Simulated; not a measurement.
# Quasiparticle gap of BAs (F-43m)

Aim: the quasiparticle gap of BAs (F-43m), starting from PBE.

Calculated with an electronic-structure code; PBE, then G0W0 on it, plane waves, PAW.

**What was measured.**

- Gap 4.12 eV: direct gap from square of absorption coefficient, average of two samples; spectroscopic ellipsometry; 300 K; bulk crystal (CVT-grown opaque bulk crystals) (“Optical properties of cubic boron arsenide”, 2019, arxiv:1911.04914).

- Gap 1.82 eV: indirect gap from Tauc plot of optical absorption; UV-visible absorption, indirect Tauc plot; 300 K; bulk crystal (three thin as-grown single crystals with the same absorption edge) (“Photoluminescence mapping and time-domain thermo-photoluminescence for rapid imaging and measurement of thermal conductivity of boron arsenide”, 2019, arxiv:1910.07149).

- Gap 2.02 eV: indirect gap from square root of absorption coefficient, average of three samples; transmission and reflection spectroscopy; 300 K; bulk crystal (CVT-grown platelets about 10 um thick) (“Optical properties of cubic boron arsenide”, 2019, arxiv:1911.04914).

Report form: the programs' logs are mostly left out.

## Step 1: The structure

Symmetry: F-43m, No. 216, cubic system. The conventional cell has a = 4.777 Å, b = 4.777 Å, c = 4.777 Å, α = 90.00°, β = 90.00°, γ = 90.00°. Nearest to B lie 4 As at 2.07 Å. Nearest to As lie 4 B at 2.07 Å. Farther neighbours are not listed.

The cell and positions come from the Crystallography Open Database and are kept as given unless a step says otherwise. The default PAW set here is soft_2. Its files were made with PBE.

## Step 2: The PBE band structure

Levels along a band path, at the cheap level, show where the edges lie and whether the meshes to come will hold them.

This step: DFT, PBE, plane waves, PAW.

Input file input.yaml:

```yaml
crystal:
  lattice:
    - [0.0, 2.3885, 2.3885]
    - [2.3885, 0.0, 2.3885]
    - [2.3885, 2.3885, 0.0]
  atoms:
    - { symbol: B, position: [0.0, 0.0, 0.0] }
    - { symbol: As, position: [0.25, 0.25, 0.25] }
kpoints:
  mp_grid: { grid: [8, 8, 8] }
  band_path:
    path:
      - [[0.0, 0.0, 0.0], [-0.5, -0.5, 0.0], [-0.375, -0.375, 0.25]]
      - [[-0.375, 0.0, 0.375], [0.0, 0.0, 0.0], [0.0, 0.0, 0.5], [-0.5, -0.25, 0.25], [-0.5, -0.5, 0.0]]
    npoints: 10
hamiltonian:
  xc: pbe
scf:
  occupations: { method: fermi_dirac, width: 0.02 }
  n_extra_bands: 4
output:
  eigenvalues: true
  write_density: true
  write_potential: true
  elf: true
  volumetric_format: npy
```

The run is started by

```bash
> dft run input.yaml --threads 3 --pin off --max-ram 92160MiB --backend cuda --events-out ev --progress --plain --runs-dir out --devices 1 --max-vram 13GiB  # rebuilt from the run's record
```

Elapsed: 2.1 s, on 1 × NVIDIA H100 80GB HBM3 (shared by 6 runs) with 3 threads of AMD EPYC 7R13 (Zen 3), shared host; peak memory 0.9 GiB.

This step gave:

| Property | Result |
| --- | --- |
| filled bands | 9 |
| gap | 1.184 eV |
| valence top at | Γ |
| conduction bottom at | k = (-0.400, -0.400, 0.000) |
| least direct gap | 3.281 eV |

The gap is indirect, with the least direct gap 2.10 eV higher.

The electronic bands at the labelled points (eV, zero at the top of the highest nominally filled band):

```tsv
point	band 6	band 7	band 8	band 9	band 10	band 11	band 12	band 13
Γ	-15.40	0.00	0.00	0.00	3.28	3.28	3.28	4.67
halfway	-14.06	-4.10	-2.70	-2.70	1.66	4.53	7.41	7.41
X	-11.22	-8.52	-4.08	-4.08	1.44	1.45	11.39	11.39
halfway	-11.19	-8.41	-4.90	-3.92	1.60	2.80	10.72	10.82
U	-11.26	-8.14	-5.94	-3.48	2.05	5.55	9.23	9.77
jump to K	-11.26	-8.14	-5.94	-3.48	2.05	5.55	9.23	9.77
halfway	-13.92	-5.13	-3.78	-1.13	3.98	4.91	5.79	7.00
Γ	-15.40	0.00	0.00	0.00	3.28	3.28	3.28	4.67
halfway	-14.40	-4.93	-1.15	-1.15	3.06	4.66	4.66	7.90
L	-12.53	-8.78	-1.82	-1.82	2.69	4.79	4.79	8.89
halfway	-11.96	-8.28	-4.55	-3.07	3.98	4.77	7.47	9.05
W	-11.06	-8.05	-5.48	-5.19	5.27	5.94	6.82	7.05
halfway	-11.14	-8.32	-4.81	-4.69	2.89	3.01	9.71	10.00
X	-11.22	-8.52	-4.08	-4.08	1.44	1.45	11.39	11.39
```

Valence density in the ac plane of a cell with a along [110], b along [-110] and c along [001] of the cube at fractional y = 0.000, with atoms of B and As within 0.2 Å of it. It is the smooth field of the valence electrons, not physical close to the nuclei.

Ten steps, logarithmic in the rise over the least value, from '0' (0 e/Å³) to '9' (23 e/Å³), each cell a mean:
```
2322222232222222232
2234664322223565322
1236996321124898421
1126996211124898421
0014664100012565210
0012221100001222100
0000110000000111000
0000000000000000000
0000000000000000000
1000000001100000001
2100000112110000012
2210000122221000122
2221111222221111122
```
Columns run along a (6.8 Å), rows up along c (4.8 Å), edges of the conventional cell, whose origin can differ from the input's. Atoms in or near the plane, at fractional coordinates: B at (0.50, 0.00), B at (0.00, 0.00), As at (0.75, 0.75), As at (0.25, 0.75).

Electrostatic potential energy in the ac plane of a cell with a along [110], b along [-110] and c along [001] of the cube at fractional y = 0.000, with atoms of B and As within 0.2 Å of it. With pseudopotentials it is smooth inside the atoms' cores, unlike the true potential.

Ten even steps from '_' (-41 eV) to '@' (18 eV), each cell a mean:
```
__--####****####--__..++####**####++..
++**##**####**##**++**##****##****##++
%%%%**##@@@@##**%%%%%%##**@@@@@@**##%%
@@%%**##@@@@##**%%@@%%##**@@@@@@**##%%
@@%%##**####**##%%@@@@%%****##****%%@@
@@@@%%##****##%%@@@@@@%%%%******%%%%@@
@@@@@@%%%%%%%%@@@@@@@@@@%%%%%%%%%%@@@@
@@@@@@@@@@@@@@@@@@@@@@@@@@@@@@@@@@@@@@
@@@@@@@@@@@@@@@@@@@@@@@@@@@@@@@@@@@@@@
%%@@@@@@@@@@@@@@@@%%%%@@@@@@@@@@@@@@%%
##%%%%@@@@@@@@%%%%####%%@@@@@@@@@@%%##
::++%%@@@@@@@@%%++::--##%%@@@@@@%%##--
__::##%%%%%%%%##::____++%%%%%%%%%%++__
```
Columns run along a (6.8 Å; values clipped at the 3rd and 97th percentile), rows up along c (4.8 Å), edges of the conventional cell, whose origin can differ from the input's. Atoms in or near the plane, at fractional coordinates: B at (0.50, 0.00), B at (0.00, 0.00), As at (0.75, 0.75), As at (0.25, 0.75).

## Step 3: The quasiparticle correction

G0W0 replaces the xc potential by the self-energy, built once from these orbitals. Only a window of levels is corrected, while the sums run over the empty bands that the input names.

This step: G0W0 on PBE, plane waves, PAW.

input.yaml, the sections that differ from step 2:

```yaml
kpoints:
  mp_grid: { grid: [6, 6, 6] }
scf:
  occupations: { method: fixed }
gw:
  n_empty_bands: 175
  ecut_chi: 200.0
  qp_bands: [v2, c2]
  qp_kpoints: band_edges
  screening: { model: contour_deformation }
# crystal, hamiltonian: as in step 2
# output: removed
```

It took 6.3 s on 1 × NVIDIA H100 80GB HBM3 (shared by 6 runs) with 3 threads; peak memory 1.1 GiB; 11 s of CPU time.

Numbers from this step:

- bands summed: 184
- RPA ε∞ on this mesh (eigenvalues): 10.58, 10.58, 10.58
- plane waves in the screening matrix: 169
- q-points in the mesh: 216
- G0W0 gap on the mesh: 1.943 eV
- k of the valence top: 0, 0, 0
- k of the conduction bottom: 0, 0.3333, 0.3333
- starting gap on the mesh: 1.281 eV
- Z at the valence top: 0.7936
- Z at the conduction bottom: 0.8040
- least direct G0W0 gap on the computed points: 4.112 eV

The gap on the mesh goes from 1.28 eV to 1.94 eV, a correction of +0.66 eV. Between the two edge states, bare exchange in place of the xc potential would open the gap by 5.49 eV, and correlation takes back 4.82 eV. The start differs from the 1.18 eV found before because this mesh misses an edge.

Limits: finite bands, cutoff and mesh; no spin-orbit coupling. v1 is the top filled band, c1 the lowest empty one. The levels before and after the correction (eV, zero at the valence-band top of each column):

```tsv
	conduction bottom	valence top
Kohn-Sham	1.28	0.00
G0W0	1.94	0.00
```

```tsv
	level	occupation	energy (eV)
Kohn-Sham	Γ v2-v1	2	0.000
Kohn-Sham	Γ c1-c2	0	3.278
Kohn-Sham	(0 0.333 0.333) v2-v1	2	-3.454
Kohn-Sham	(0 0.333 0.333) c1	0	1.281
Kohn-Sham	(0 0.333 0.333) c2	0	3.138
G0W0	Γ v2-v1	2	0.000
G0W0	Γ c1-c2	0	4.112
G0W0	(0 0.333 0.333) v2-v1	2	-3.600
G0W0	(0 0.333 0.333) c1	0	1.943
G0W0	(0 0.333 0.333) c2	0	3.827
```

How the two edges are built up, in eV (the quasiparticle level is the starting level plus Σx plus Σc less Vxc):

```tsv
run	edge	start	Σx	Σc	Vxc	Z	QP
G0W0	valence top	11.13	-16.45	0.77	-15.05	0.79	10.50
G0W0	conduction bottom	12.41	-8.31	-4.06	-12.40	0.80	12.44
```

The mesh misses an edge: the PBE gap is 1.28 eV on it and 1.18 eV over path and its own mesh together. Taking the shift of +0.66 eV as rigid gives 1.85 eV for the zone.

## Step 4: What spin-orbit coupling does to the gap

The many-body steps leave out spin-orbit coupling, so its effect is taken from a two-component run, with twice the bands.

This step: DFT, PBE with spin-orbit coupling, plane waves, PAW.

input.yaml, the sections that differ from step 3:

```yaml
kpoints:
  mp_grid: { grid: [8, 8, 8] }
  band_path:
    path:
      - [0.0, 0.0, 0.0]
      - [-0.5, -0.5, 0.0]
      - [-0.375, -0.375, 0.25]
      - [-0.375, 0.0, 0.375]
      - [0.0, 0.0, 0.5]
      - [-0.5, -0.25, 0.25]
      - [-0.4, -0.4, 0.0]
    npoints: 1
scf:
  occupations: { method: fermi_dirac, width: 0.02 }
  n_extra_bands: 8
magnetization:
  noncollinear: true
  spin_orbit: true
output:
  eigenvalues: true
# crystal, hamiltonian: as in step 3
# gw: removed
```

It took 2.5 s on 1 × NVIDIA H100 80GB HBM3 (shared by 6 runs) with 3 threads; peak memory 0.9 GiB.

This step gave:

| Item | Value |
| --- | --- |
| gap | 1.119 eV |
| valence top at | Γ |
| conduction bottom at | k = (-0.400, -0.400, 0.000) |
| least direct gap | 3.075 eV |

The gap stands −0.06 eV against PBE.

With spin-orbit coupling the PBE gap goes from 1.184 eV to 1.119 eV, a change of −0.064 eV, read at the same corners and edge points and on the mesh. Added to the G0W0 gap, 1.847 eV (1.943 eV on the mesh, less 0.097 eV for edges off it), it gives 1.782 eV.

## Step 5: Results

* PBE gap: 1.18 eV, indirect
* G0W0 gap on the mesh: 1.94 eV, from k = Γ to k = (0.000, 0.333, 0.333)
* G0W0 gap over the zone (rigid shift): 1.85 eV
* with the spin-orbit change: 1.78 eV
* GW settings: 6×6×6 mesh, 175 empty bands, screening to 200 eV
* known limits: not at the basis limit

**Reading.** G0W0 changes the gap by +0.66 eV, from 1.28 eV to 1.94 eV on the mesh: the valence edge shifts by −0.63 eV and the conduction edge by +0.03 eV on the run's own scale. Z is 0.79 and 0.80 at the edges, as usual for well-defined quasiparticles. The GW step took 6.3 s, about 2.9 times the 2.1 s of the PBE step. The run is at finite bands, cutoff and mesh; with a second rung (90 bands and 120 eV gave 1.87 eV, 184 bands and 200 eV 1.94 eV), a line in one over the bands estimates the limit at 2.01 eV on this mesh. Against experiment, by G0W0@PBE with the spin-orbit change: the direct gap of 3.91 eV lies −0.21 eV from the measured 4.12 eV (direct, 300 K, 2019); the gap of 1.78 eV lies −0.04 eV from the measured 1.82 eV (indirect, 300 K, 2019); the gap of 1.78 eV lies −0.24 eV from the measured 2.02 eV (indirect, 300 K, 2019). An exciton line or allowed optical edge lies below the quasiparticle gap by the binding energy; a forbidden edge can push the onset above it. The step to the limit would move the fundamental gap by +0.07 eV. The calculation has static nuclei and no excitons; a measured gap holds zero-point and thermal motion, which mostly lowers it.

[Paths, hosts, dates, memory and timing lines, banners, echoed tables and standing remarks are left out of the program output.]

[Logs are printed without paths, hosts, clocks, repeated set-up lines and the standing remarks that a program may print on its own settings, such as how far it seeks lower states.]

[Runs of the session that timed out or met a known fault of the program may be left out.]

[Cells called generated may have been cut or substituted from an entry of the Crystallography Open Database or the Materials Project.]

[Hosts, paths, dates, database ids (printed as entryN), source tags and the programs' standing remarks are cut or masked in the printed files.]
